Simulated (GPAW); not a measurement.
# Bands by layer and vacuum level of the (110) face of fcc Ca (8-atom slab)

Aim: the bands that angle-resolved photoemission would see on the (110) face of fcc Ca (8-atom slab), and the vacuum level.

Main program and level: GPAW 26.7.0; DFT, PBEsol, PAW datasets of GPAW, plane waves, scalar-relativistic.

## Step 1: Starting point

The cell holds 8 atoms: 8 Ca. Cell: a = 5.588 Å, b = 3.952 Å, c = 29.831 Å, α = 90.0°, β = 90.0°, γ = 90.0°. It derives from Ca. How the cell was made: stoichiometric; both faces alike. Regions: L1, 1 atom (1 Ca); L2, 1 atom (1 Ca); L3, 1 atom (1 Ca); mid, 2 atoms (2 Ca); rest, 3 atoms (3 Ca). Vacuum lies along c.

Coordinates:

```xyz
8
Lattice="5.5884 0.0000 0.0000 0.0000 3.9516 0.0000 0.0000 0.0000 29.8306" Properties=species:S:1:pos:R:3
Ca    5.5884    0.0000   21.8306
Ca    2.7942    1.9758   19.8548
Ca    5.5884    0.0000   17.8790
Ca    2.7942    1.9758   15.9032
Ca    5.5884    0.0000   13.9274
Ca    2.7942    1.9758   11.9516
Ca    5.5884    0.0000    9.9758
Ca    2.7942    1.9758    8.0000
```

## Step 2: Relaxation

Levels and vacuum steps follow bond lengths, so the atoms are relaxed first. 2 atoms are held to stand for the bulk.

File run.py:

```python
import json
import numpy as np
from ase import Atoms
from ase.parallel import paropen
from gpaw import GPAW, PW, FermiDirac, Mixer, MixerDif, setup_paths
from ase.constraints import FixAtoms
from ase.optimize import BFGS

setup_paths.insert(0, '.')
atoms = Atoms(['Ca', 'Ca', 'Ca', 'Ca', 'Ca', 'Ca', 'Ca', 'Ca'],
              cell=[[5.5884, 0.0, 0.0], [0.0, 3.951596, 0.0], [0.0, 0.0, 29.830584]],
              scaled_positions=[[1.0, 0.0, 0.731819], [0.5, 0.5, 0.665585], [1.0, 0.0, 0.599351], [0.5, 0.5, 0.533117], [1.0, 0.0, 0.466883], [0.5, 0.5, 0.400649], [1.0, 0.0, 0.334415], [0.5, 0.5, 0.268181]],
              pbc=(True, True, True))
params = dict(mode=PW(420),
              xc='PBEsol',
              kpts={'size': (6, 8, 1), 'gamma': True},
              occupations=FermiDirac(0.05),
              nbands=-8,
              maxiter=200,
              txt='gs.txt',
              mixer=Mixer(0.05, 8, 80))
atoms.set_constraint(FixAtoms([3, 4]))
atoms.calc = calc = GPAW(**params)
opt = BFGS(atoms, trajectory='relax.traj', logfile='relax.log')
done = opt.run(fmax=0.03, steps=45)
atoms.get_potential_energy()
ef = calc.get_fermi_level()
nk, ns = len(calc.get_ibz_k_points()), calc.get_number_of_spins()
out = dict(free=atoms.get_potential_energy(force_consistent=True), ef=ef, nel=calc.get_number_of_electrons(), cell=atoms.cell[:], frac=atoms.get_scaled_positions(wrap=False),
           eig=[[calc.get_eigenvalues(k, s) for k in range(nk)] for s in range(ns)], forces=atoms.get_forces(apply_constraint=False), done=bool(done))
out['v'] = calc.get_electrostatic_potential().mean(axis=(0, 1))
with paropen('out.json', 'w') as f:
    json.dump(out, f, default=lambda a: a.tolist())
```

The run is started by

```
> gpaw-setup -f PBEsol Ca > setup.log
> OMP_NUM_THREADS=1 mpirun -n 4 gpaw python run.py > run.log
```

Numbers of over 12 decimals in the logs are rounded to 6 here.

What it wrote:

```text
__  _  _
 | _ |_)|_||  |
 |__||  | ||/\| - 26.7.0

units:  Angstrom and eV
cores:  4
OpenMP: True

Versions:

Paths:

Git-hashes:

OMP_NUM_THREADS: 1

Environment variables:
  GPAW_CPUPY:          False
  GPAW_DEBUG:          False
  GPAW_MPI_BACKEND:    cgpaw
  GPAW_MPI_OPTIONS:    None
  GPAW_NO_C_EXTENSION: False
  GPAW_NO_GPU_MPI:     False
  GPAW_TRACE:          False
  GPAW_USE_GPUS:       False

Input parameters:
  mode=PW(ecut=420.0),
  kpts=MonkhorstPack(size=(6, 8, 1), gamma=True),
  maxiter=200,
  mixer=Pulay(name='pulay', nmaxold=8, beta=0.05, weight=80, sigma=0.015, g_ss=None),
  nbands=-8,
  occupations=Occupations(name='fermi-dirac', width=0.05, fixmagmom=False),
  xc=XC(name='PBEsol')

Diagonalizing LCAO Hamiltonian
Converting LCAO to pw mode
   .-------------.
  /|             |
 * |             |
 | |             |
 | |             |
 | |             |
 | |             |
 | |             |
 | |             |
 | |             |
 | |             |
 | |             |
 Ca|             |
 | |     Ca      |
 | |             |
 | |             |
 | |             |
 Ca|             |
 | |     Ca      |
 | |             |
 | |             |
 | |             |
 Ca|             |
 | |     Ca      |
 | |             |
[...]
Ca|             |
 | |     Ca      |
[...]
| .-------------.
 |/             /
 *-------------*

Atoms  # Å, Bohr magnetons
|   | symbol |        x |        y |         z |    initial magnetic moments |
|---|--------|----------|----------|-----------|-----------------------------|
| 0 |     Ca | 5.588400 | 0.000000 | 21.830588 | ( 0.0000,  0.0000,  0.0000) |
| 1 |     Ca | 2.794200 | 1.975798 | 19.854789 | ( 0.0000,  0.0000,  0.0000) |
| 2 |     Ca | 5.588400 | 0.000000 | 17.878990 | ( 0.0000,  0.0000,  0.0000) |
| 3 |     Ca | 2.794200 | 1.975798 | 15.903191 | ( 0.0000,  0.0000,  0.0000) |
| 4 |     Ca | 5.588400 | 0.000000 | 13.927393 | ( 0.0000,  0.0000,  0.0000) |
| 5 |     Ca | 2.794200 | 1.975798 | 11.951594 | ( 0.0000,  0.0000,  0.0000) |
| 6 |     Ca | 5.588400 | 0.000000 |  9.975795 | ( 0.0000,  0.0000,  0.0000) |
| 7 |     Ca | 2.794200 | 1.975798 |  7.999996 | ( 0.0000,  0.0000,  0.0000) |

Unit cell  # Å
| periodic |        x |        y |         z |   lengths |    angles |
|----------|----------|----------|-----------|-----------|-----------|
|      yes | 5.588400 | 0.000000 |  0.000000 |  5.588400 | 90.000000 |
|      yes | 0.000000 | 3.951596 |  0.000000 |  3.951596 | 90.000000 |
|      yes | 0.000000 | 0.000000 | 29.830584 | 29.830584 | 90.000000 |

Number of symmetries: 4
Symmetry operations  # r_c * U_cc + t_c -> r_c
|   | kind |            matrix            |
|---|------|------------------------------|
| 0 |  E   |  1, 0, 0,  0, 1, 0,  0, 0, 1 |
| 1 |  σ   |  1, 0, 0,  0,-1, 0,  0, 0, 1 |
| 2 |  σ   | -1, 0, 0,  0, 1, 0,  0, 0, 1 |
| 3 |  C2  | -1, 0, 0,  0,-1, 0,  0, 0, 1 |

BZ-sampling:
  Number of BZ points: 48
  Number of IBZ points: 20

  Monkhorst-Pack size: [6, 8, 1]
  Monkhorst-Pack shift: [0.083333, 0.0625, 0.0]

K-points  # in reciprocal-cell coordinates
|     |                                coordinates |     weight |
|-----|--------------------------------------------|------------|
|   0 | (  0.00000000,   0.00000000,   0.00000000) | 0.02083333 |
|   1 | (  0.00000000,   0.12500000,   0.00000000) | 0.04166667 |
|   2 | (  0.00000000,   0.25000000,   0.00000000) | 0.04166667 |
|   3 | (  0.00000000,   0.37500000,   0.00000000) | 0.04166667 |
|   4 | (  0.00000000,   0.50000000,   0.00000000) | 0.02083333 |
|   5 | (  0.16666667,   0.00000000,   0.00000000) | 0.04166667 |
|   6 | (  0.16666667,   0.12500000,   0.00000000) | 0.08333333 |
|   7 | (  0.16666667,   0.25000000,   0.00000000) | 0.08333333 |
|   8 | (  0.16666667,   0.37500000,   0.00000000) | 0.08333333 |
|   9 | (  0.16666667,   0.50000000,   0.00000000) | 0.04166667 |
| ... |                                            |            |
|  19 | (  0.50000000,   0.50000000,   0.00000000) | 0.02083333 |

Plane wave coefficients: 12941
Cutoff: 420.0 eV

Spin-components: 1 (collinear spins)
Bands:           48
Projectors:      40
Spin-degeneracy: 2
Datatype:        complex128

  Storage: CPU
  Wave functions: 198_773_760 bytes (49_693_440 per core)
  Projectors: 91_104_640 bytes (22_776_160 per core)

Parallelization:
  kpt:    4
  domain: 1
  band:   1

Density:
  Valence electrons: 80.0
  Components: 1
  Grid points: [ 27  20 144]
  Charge: 0.0  # |e|

Potential:
  Grid points: [ 27  20 144]

species:
  Ca:
    name:    Calcium
    Z:       20.0
    valence: 10
    core:    10
    charge:  0.0  # [|e|]
    compensation charges:
      type: gauss
      rc: 0.37  # [Å]
      lmax: 2
    cutoffs:
      filter: 2.10  # [Å]
      core: 1.17  # [Å]
    projectors
    | kind |    occ | energy [eV] | rcut [Å] |
    |------|--------|-------------|----------|
    |   3s |  2.000 |     -46.952 |    1.175 |
    |   4s |  2.000 |      -3.764 |    1.175 |
    |   3p |  6.000 |     -27.950 |    1.154 |
    |    p |        |      -0.738 |    1.154 |
    |    d |        |       0.000 |    0.937 |

    Using partial waves for Ca as LCAO basis

Reference energy: -147900.420634  # eV

eigensolver:
  PPCG
  Converge bands: occupied
  niter=2

density mixing:
  Pulay-Mixer
  Linear mixing parameters: 0.05
  Old densities: 8
  Fourier metric: weight=80, sigma=0.015

occupation numbers:
  Fermi-Dirac:
    width: 0.0500  # eV

poisson solver:
  ecut: 3360.0  # eV

xc functional:
  name: PBEsol with 2 nearest neighbor stencil

Initialization done in: 3.802 s

convergence criteria:
- Maximum [total energy] change in last 3 cyles: 0.0005 eV / valence electron
- Maximum integral of absolute [dens]ity change: 0.0001 electrons / valence electron
- Maximum integral of absolute [eigenst]ate change: 4e-08 eV^2 / valence electron
maximum number of iterations: 200

SCF iterations
|iter     |     time |      energy | eigst |  dens |
|---------|----------|-------------|-------|-------|
|iter:   1|       0s |  -14.006748 | +0.16 |       |
|iter:   2|       3s |  -15.928434 | -0.63 | -1.48 |
|iter:   3|       6s |  -16.326350 | -1.33 | -1.49 |
|iter:   4|       9s |  -16.274136 | -1.95 | -1.47 |
|iter:   5|      12s |  -15.985979 | -1.98 | -1.51 |
|iter:   6|      15s |  -16.020992 | -2.48 | -1.73 |
|iter:   7|      18s |  -16.036650 | -2.97 | -1.75 |
|iter:   8|      21s |  -16.031634c| -3.04 | -1.76 |
|iter:   9|      25s |  -16.056395c| -2.60 | -1.81 |
|iter:  10|      27s |  -16.052177c| -3.47 | -2.25 |
[...]
Free energy:     -16.167046
  Extrapolated:    -16.114060

dipole moment: (-74.112707, -52.405604, 0.000187)  # |e|*Ang

Fermi level: 0.384
Eigenvalues  # (at kpt = [0.000, 0.000, 0.000])
| band index |      eig [eV] | occ [0-2] |
|------------|---------------|-----------|
[...]
|        ... |               |           |
[...]
No gap
No difference between direct/indirect transitions

Forces  # eV/Ang
|       x |       y |        z |
|---------|---------|----------|
[...]
Force computation time: 0.524  # s
   .-------------.
  /|             |
 * |             |
[...]
Ca|             |
[...]
| |     Ca      |
[...]
Ca|             |
 | |     Ca      |
[...]
Ca|             |
 | |     Ca      |
[...]
Ca|             |
[...]
| |     Ca      |
[...]
| .-------------.
 |/             /
 *-------------*

Atoms  # Å, Bohr magnetons
|   | symbol |        x |         y |         z |    initial magnetic moments |
|---|--------|----------|-----------|-----------|-----------------------------|
[...]
Unit cell  # Å
| periodic |        x |        y |         z |   lengths |    angles |
|----------|----------|----------|-----------|-----------|-----------|
|      yes | 5.588400 | 0.000000 |  0.000000 |  5.588400 | 90.000000 |
|      yes | 0.000000 | 3.951596 |  0.000000 |  3.951596 | 90.000000 |
|      yes | 0.000000 | 0.000000 | 29.830584 | 29.830584 | 90.000000 |

Initialization done in: 0.613 s

convergence criteria:
- Maximum [total energy] change in last 3 cyles: 0.0005 eV / valence electron
- Maximum integral of absolute [dens]ity change: 0.0001 electrons / valence electron
- Maximum integral of absolute [eigenst]ate change: 4e-08 eV^2 / valence electron
maximum number of iterations: 200

SCF iterations
|iter     |     time |      energy | eigst |  dens |
|---------|----------|-------------|-------|-------|
|iter:   1|     449s |  -16.118789c| -2.81 |       |
[...]
|iter:  11|     480s |  -16.115557c| -6.80 | -4.05c|
|iter:  12|     483s |  -16.115559c| -7.12 | -4.15c|
|iter:  13|     486s |  -16.115555c| -7.50c| -4.42c|

Converged in 13 steps
SCF loop duration: 38.933 s (2.995 s/step)
Energy contributions relative to reference atoms: (reference = -147900.420634)

Energy contributions:
  Kinetic:          -3.486155
  Coulomb:          19.717723
  Zero:             -3.976132
  External:          0.000000
  Xc:              -28.318113
  Entropy:          -0.105758
  Spinorbit:         0.000000
  ----------------------------
  Free energy:     -16.168434
  Extrapolated:    -16.115555

dipole moment: (-74.111946, -52.405066, 0.002763)  # |e|*Ang

Fermi level: 0.384
Eigenvalues  # (at kpt = [0.000, 0.000, 0.000])
| band index |      eig [eV] | occ [0-2] |
|------------|---------------|-----------|
[...]
|        ... |               |           |
[...]
No gap
No difference between direct/indirect transitions

Forces  # eV/Ang
|       x |       y |        z |
|---------|---------|----------|
[...]
Force computation time: 0.512  # s
   .-------------.
  /|             |
 * |             |
[...]
Ca|             |
[...]
| |     Ca      |
[...]
Ca|             |
 | |     Ca      |
[...]
Ca|             |
 | |     Ca      |
[...]
Ca|             |
[...]
| |     Ca      |
 | |             |
 | |             |
 | |             |
 | |             |
 | |             |
 | |             |
 | |             |
 | |             |
 | .-------------.
 |/             /
 *-------------*

Atoms  # Å, Bohr magnetons
|   | symbol |        x |         y |         z |    initial magnetic moments |
|---|--------|----------|-----------|-----------|-----------------------------|
| 0 |     Ca | 5.588400 |  0.000000 | 21.525947 | ( 0.0000,  0.0000,  0.0000) |
| 1 |     Ca | 2.794200 |  1.975798 | 19.707881 | ( 0.0000,  0.0000,  0.0000) |
| 2 |     Ca | 5.588400 | -0.000000 | 17.800897 | ( 0.0000,  0.0000,  0.0000) |
| 3 |     Ca | 2.794200 |  1.975798 | 15.903191 | ( 0.0000,  0.0000,  0.0000) |
| 4 |     Ca | 5.588400 |  0.000000 | 13.927393 | ( 0.0000,  0.0000,  0.0000) |
| 5 |     Ca | 2.794200 |  1.975798 | 12.031198 | ( 0.0000,  0.0000,  0.0000) |
| 6 |     Ca | 5.588400 |  0.000000 | 10.123104 | ( 0.0000,  0.0000,  0.0000) |
| 7 |     Ca | 2.794200 |  1.975798 |  8.303082 | ( 0.0000,  0.0000,  0.0000) |

Unit cell  # Å
| periodic |        x |        y |         z |   lengths |    angles |
|----------|----------|----------|-----------|-----------|-----------|
|      yes | 5.588400 | 0.000000 |  0.000000 |  5.588400 | 90.000000 |
|      yes | 0.000000 | 3.951596 |  0.000000 |  3.951596 | 90.000000 |
|      yes | 0.000000 | 0.000000 | 29.830584 | 29.830584 | 90.000000 |

Initialization done in: 0.619 s

convergence criteria:
- Maximum [total energy] change in last 3 cyles: 0.0005 eV / valence electron
- Maximum integral of absolute [dens]ity change: 0.0001 electrons / valence electron
- Maximum integral of absolute [eigenst]ate change: 4e-08 eV^2 / valence electron
maximum number of iterations: 200

SCF iterations
|iter     |     time |      energy | eigst |  dens |
|---------|----------|-------------|-------|-------|
|iter:   1|     490s |  -16.128284c| -2.26 |       |
[...]
|iter:   6|     505s |  -16.118238c| -4.52 | -3.02 |
|iter:   7|     508s |  -16.116855c| -4.34 | -2.81 |
|iter:   8|     511s |  -16.116899c| -5.18 | -3.27 |
|iter:   9|     514s |  -16.116948c| -5.50 | -3.35 |
|iter:  10|     517s |  -16.116958c| -5.34 | -3.27 |
|iter:  11|     520s |  -16.116920c| -6.12 | -3.68 |
|iter:  12|     522s |  -16.116932c| -6.76 | -3.84 |
|iter:  13|     525s |  -16.116917c| -6.71 | -3.97 |
|iter:  14|     528s |  -16.116922c| -7.38 | -4.22c|
|iter:  15|     531s |  -16.116923c| -7.58c| -4.42c|

Converged in 15 steps
SCF loop duration: 44.229 s (2.949 s/step)
Energy contributions relative to reference atoms: (reference = -147900.420634)

Energy contributions:
  Kinetic:          -3.036295
  Coulomb:          19.437217
  Zero:             -3.980774
  External:          0.000000
  Xc:              -28.484422
  Entropy:          -0.105298
  Spinorbit:         0.000000
  ----------------------------
  Free energy:     -16.169572
  Extrapolated:    -16.116923

dipole moment: (-74.111148, -52.404502, 0.003328)  # |e|*Ang

Fermi level: 0.382
Eigenvalues  # (at kpt = [0.000, 0.000, 0.000])
| band index |      eig [eV] | occ [0-2] |
|------------|---------------|-----------|
[...]
|        ... |               |           |
[...]
|         40 |         0.653 |     0.009 |
|         41 |         0.735 |     0.002 |
|         42 |         0.971 |     0.000 |
|         43 |         1.053 |     0.000 |
|         44 |         1.079 |     0.000 |
|         45 |         1.162 |     0.000 |
|         46 |         1.314 |     0.000 |
|         47 |         1.365 |     0.000 |

No gap
No difference between direct/indirect transitions

Forces  # eV/Ang
|       x |       y |        z |
|---------|---------|----------|
| 0.00000 | 0.00000 |  0.02028 |  # Ca   0
| 0.00000 | 0.00000 | -0.02721 |  # Ca   1
| 0.00000 | 0.00000 |  0.00544 |  # Ca   2
| 0.00000 | 0.00000 | -0.07648 |  # Ca   3
| 0.00000 | 0.00000 |  0.07762 |  # Ca   4
| 0.00000 | 0.00000 | -0.00915 |  # Ca   5
| 0.00000 | 0.00000 |  0.02632 |  # Ca   6
| 0.00000 | 0.00000 | -0.01744 |  # Ca   7

Force computation time: 0.498  # s

timing:  # [seconds]
  Total:  538.409  # ━━━━━━━━━━━━━━━━━━━━━━━━━━━━━━━━━━━━━━━━━━━━━━━━━━━━━━━━
  Init:     3.479  # ╸
  SCF:    521.447  # ━━━━━━━━━━━━━━━━━━━━━━━━━━━━━━━━━━━━━━━━━━━━━━━━━━━━━━
  Forces:   5.850  # ╸
  Move:     6.688  # ╸

Max RSS: 375.000  # MiB
```

The job ended after 9 min (4 MPI ranks of Intel Xeon Platinum 8488C (Sapphire Rapids), shared host).

Step by step:

```csv
step,energy less that of the first step (eV),largest force (eV/Å)
1,0.0000,0.1905
2,-0.0012,0.1846
3,-0.0278,0.0947
4,-0.0353,0.0990
5,-0.0356,0.0879
6,-0.0385,0.0611
7,-0.0452,0.0537
8,-0.0483,0.0576
9,-0.0473,0.1728
10,-0.0589,0.0522
11,-0.0604,0.0398
12,-0.0617,0.0272
```

The atoms that moved most (Å):

```csv
atom,dx,dy,dz,length
Ca1,0.000,0.000,-0.305,0.305
Ca8,0.000,0.000,0.303,0.303
Ca7,0.000,0.000,0.147,0.147
Ca2,0.000,0.000,-0.147,0.147
Ca6,0.000,0.000,0.080,0.080
Ca3,0.000,0.000,-0.078,0.078
```

The relaxed structure:

```xyz
8
Lattice="5.5884 0.0000 0.0000 0.0000 3.9516 0.0000 0.0000 0.0000 29.8306" Properties=species:S:1:pos:R:3
Ca    5.5884    0.0000   21.5259
Ca    2.7942    1.9758   19.7079
Ca    5.5884    0.0000   17.8009
Ca    2.7942    1.9758   15.9032
Ca    5.5884    0.0000   13.9274
Ca    2.7942    1.9758   12.0312
Ca    5.5884    0.0000   10.1231
Ca    2.7942    1.9758    8.3031
```

Numbers from this step:

```yaml
free_energy: -16.17 eV
fermi_energy: 0.3817 eV
work_function_upper_face: 2.837 eV
work_function_lower_face: 2.837 eV
```

The relaxation ends 7.7 meV an atom lower, with a reported largest force of 0.027 eV/Å.

[end of part 1 of 3]

[Logs are printed without paths, hosts, clocks, repeated set-up lines and the standing remarks that a program may print on its own settings, such as how far it seeks lower states.]

[Hosts, paths, dates, database ids (printed as entryN), source tags and the programs' standing remarks are cut or masked in the printed files.]

[Maps of the electrostatic potential energy from the unnamed code leave out the sawtooth potential of an applied field or a dipole correction, so their vacuum need not be flat; work functions include it.]
